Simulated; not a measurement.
# SiC (F-43m): O_C-V_Si, q = 0, part 2 of 2

Wanted: the geometry of O_C-V_Si at charge 0 in SiC (F-43m), and the states that it brings. We take a cell of 216 host atoms with 1 site emptied and 1 O put on a site of the host.

Plane-wave PAW DFT, r2SCAN; relaxation and single points of a defect supercell.

So far: Starting point; Relaxation, r2SCAN.

## Step 3: Single point on the relaxed structure

Level of this step: plane-wave PAW DFT, r2SCAN; single point of a neutral defect supercell on the structure relaxed with r2SCAN.

This run also reports how far each state near the gap is spread, and the spin density at the nuclei.

q0_M2.point/input.yaml reads:

```yaml
crystal:
  checkpoint: "../q0_M2.relax_smeared.run"
  host: checkpoint
basis:
  ecutwfc: 500
  xc_grid: 2
hamiltonian:
  xc: r2scan
kpoints:
  mp_grid: { grid: [1, 1, 1] }
magnetization:
  spin_polarized: true
  initial_magnetization: 2
  spin_locking: { lock_magnetization: hard }
scf:
  occupations: { method: fermi_dirac, width: 0.01 }
  max_iter: 60
output:
  forces: true
  eigenvalues: true
  charged_corrections:
    epsilon: 7.06
    static_epsilon: 10.44
    defect_position: [0.541667, 0.541667, 0.625]
  eigenstates: { localisation: true }
  populations: true
  efg: {}
  band_densities: [{ bands: [v1, v1] }, { bands: [c1, c1] }]
  write_density: true
  write_potential: true
  volumetric_format: npy
  elf: true
checkpoint:
  read: "../q0_M2.relax_smeared.run"
  write: "../q0_M2.point.run"
  compress: false
  write_wavefunctions: false
  write_every: 100000
```

The run is started by

```sh
$ dft run input.yaml --threads 12 --pin off --max-ram 56524MiB --backend cuda --events-out ev --progress --plain --runs-dir out --max-vram 78GiB
```

Output:

```text
Warning: the atoms were moved onto the symmetric positions of the space group found under crystal.symmetry.tolerance 1.0e-5 (fractional; no operation is sought that the atoms, as they stand in a round [...]
Warning: at least one further symmetry operation maps every atom of the structure, as the run holds it, onto an atom to within 2.53e-5 (fractional), and is not used: no operation is sought that the at [...]
[...]
Warning: checkpoint.read: the run can stay near the saved state's solution: 180 site(s) moved relative to the saved geometry (max |Δs| = 6.620e-6 fractional); the SCF starts from the saved state under [...]
[...]
SCF 1 converged in 3 iterations: F = -95935.956785 eV  dr2 = 6.12e-9
[...]
SCF converged after 3 iterations
[...]
spilling = 0.010344 (of n_electrons = 862.000000)
--- Band densities, each state counted as filled ---
[...]
```

The job ended after 16 s (1 × NVIDIA GB200 with 12 threads of Arm Neoverse V2, shared host; peak memory 2.3 GiB; 2.1 min of CPU time).

States next to the filling edge at the first k-point, on the run's own zero (eigenstates.tsv). The participation number counts the atoms that a state is spread over, of 215; bands count from 0.

```
spin  band  energy (eV)  occupation  participation  largest share on  share
down   424        8.923        1.00          108.0               C96   0.03
down   425        8.923        1.00          107.9               C16   0.02
down   426        9.243        1.00          147.9               C94   0.01
down   427        9.243        1.00          147.9               C47   0.01
down   428        9.253        1.00          152.9               C88   0.01
down   429        9.757        1.00           10.4              C118   0.18
down   430       10.980        0.00          192.3             Si130   0.01
down   431       11.039        0.00          195.5              C118   0.01
down   432       11.039        0.00          195.7              C109   0.01
down   433       11.167        0.00            6.2              C118   0.37
down   434       11.167        0.00            6.2              C109   0.28
  up   426        8.900        1.00          110.6               C94   0.02
  up   427        9.213        1.00          137.8              C109   0.02
  up   428        9.213        1.00          137.8              C118   0.02
  up   429        9.265        1.00          158.2               C16   0.01
  up   430        9.704        1.00            7.5              C109   0.25
  up   431        9.704        1.00            7.5              C118   0.33
  up   432       10.975        0.00          191.0             Si130   0.01
  up   433       11.040        0.00          197.2             Si131   0.01
  up   434       11.040        0.00          197.2             Si202   0.01
  up   435       12.246        0.00          133.8             Si130   0.03
  up   436       12.328        0.00          165.7             Si178   0.01
```

Under r2SCAN at the zone centre alone, the highest filled state is spin down, spread over 10 of 215 atoms, and the lowest empty one, 1.22 eV above it, is spin up, spread over 191 of 215 atoms.

The largest moments in the atoms' spheres: C109 0.31, C117 0.31, C118 0.31, C39 0.02, C71 0.02, C140 0.02 μB.

Isotropic hyperfine couplings from the contact spin densities (Fermi contact term with core polarisation, no dipolar part), the largest:

```
 atom  isotope  distance from the centre (Å)  contact spin density (e/Å³)  A (MHz)
 C109      13C                          2.51                        0.923     76.9
 C117      13C                          2.51                        0.923     76.9
 C118      13C                          2.52                        0.922     76.8
Si113     29Si                          3.88                       -0.207     13.6
Si114     29Si                          3.88                       -0.207     13.6
Si115     29Si                          3.89                       -0.207     13.6
Si106     29Si                          3.20                       -0.180     11.8
Si107     29Si                          3.20                       -0.180     11.8
Si136     29Si                          3.20                       -0.180     11.8
Si138     29Si                          3.20                       -0.180     11.8
```

From the caveats of place-levels on the r2SCAN run of this state at the zone centre alone, each cut to its opening words:

- charge 0 (2 μB): its only k-point is the zone centre, where a defect's energies can be off by tenths of an eV or more
- charge 0 (2 μB): flagged: stability check not made

## Step 4: Outcome

| Quantity | Value |
| --- | --- |
| charge | 0 |
| total moment | 2.00 μB, locked in the input |
| energy gained in the first finished relaxation of this state as set up | 7.43 eV, from the randomly displaced start |
| largest displacement from the ideal sites | 0.30 Å |
| atoms nearest to the centre | O 1.24, Si 2.41, Si 2.41, Si 2.41, C 2.51, C 2.51, C 2.52 Å |
| highest filled state at the first k-point | spin down, spread over 10 of 215 atoms |
| lowest empty state at the first k-point | 1.22 eV above it, spin up, spread over 191 of 215 atoms |
| largest contact hyperfine coupling | 77 MHz (13C, C109) |

What this shows: At charge 0 the cell relaxes by 7.43 eV from its start (a figure that depends in part on that start) in its first finished relaxation; after the last one (r2SCAN) atoms stand up to 0.30 Å from the ideal sites; at the first k-point the highest filled state is spread over 10 of 215 atoms and the lowest empty one lies 1.22 eV above it. place-levels (r2SCAN) holds charge 0 at 2 μB. The energy fell by 7.433 eV from the randomly displaced start; against the sites as typed, O112 ends farthest off, by 0.30 Å, once the mean shift is taken out. Limits: r2SCAN makes the gap too small and tends to spread out bound carriers.

[Logs are printed without paths, hosts, clocks, repeated set-up lines and the standing remarks that a program may print on its own settings, such as how far it seeks lower states.]

[Hosts, paths, dates, database ids (printed as entryN), source tags and the programs' standing remarks are cut or masked in the printed files.]

[A defect's name tells the site on which it was built; relaxed atoms can leave that site.]

[For some hosts the program warned that the k-mesh of the response run may be too coarse for force constants and the static dielectric constant; such warnings are not shown here.]
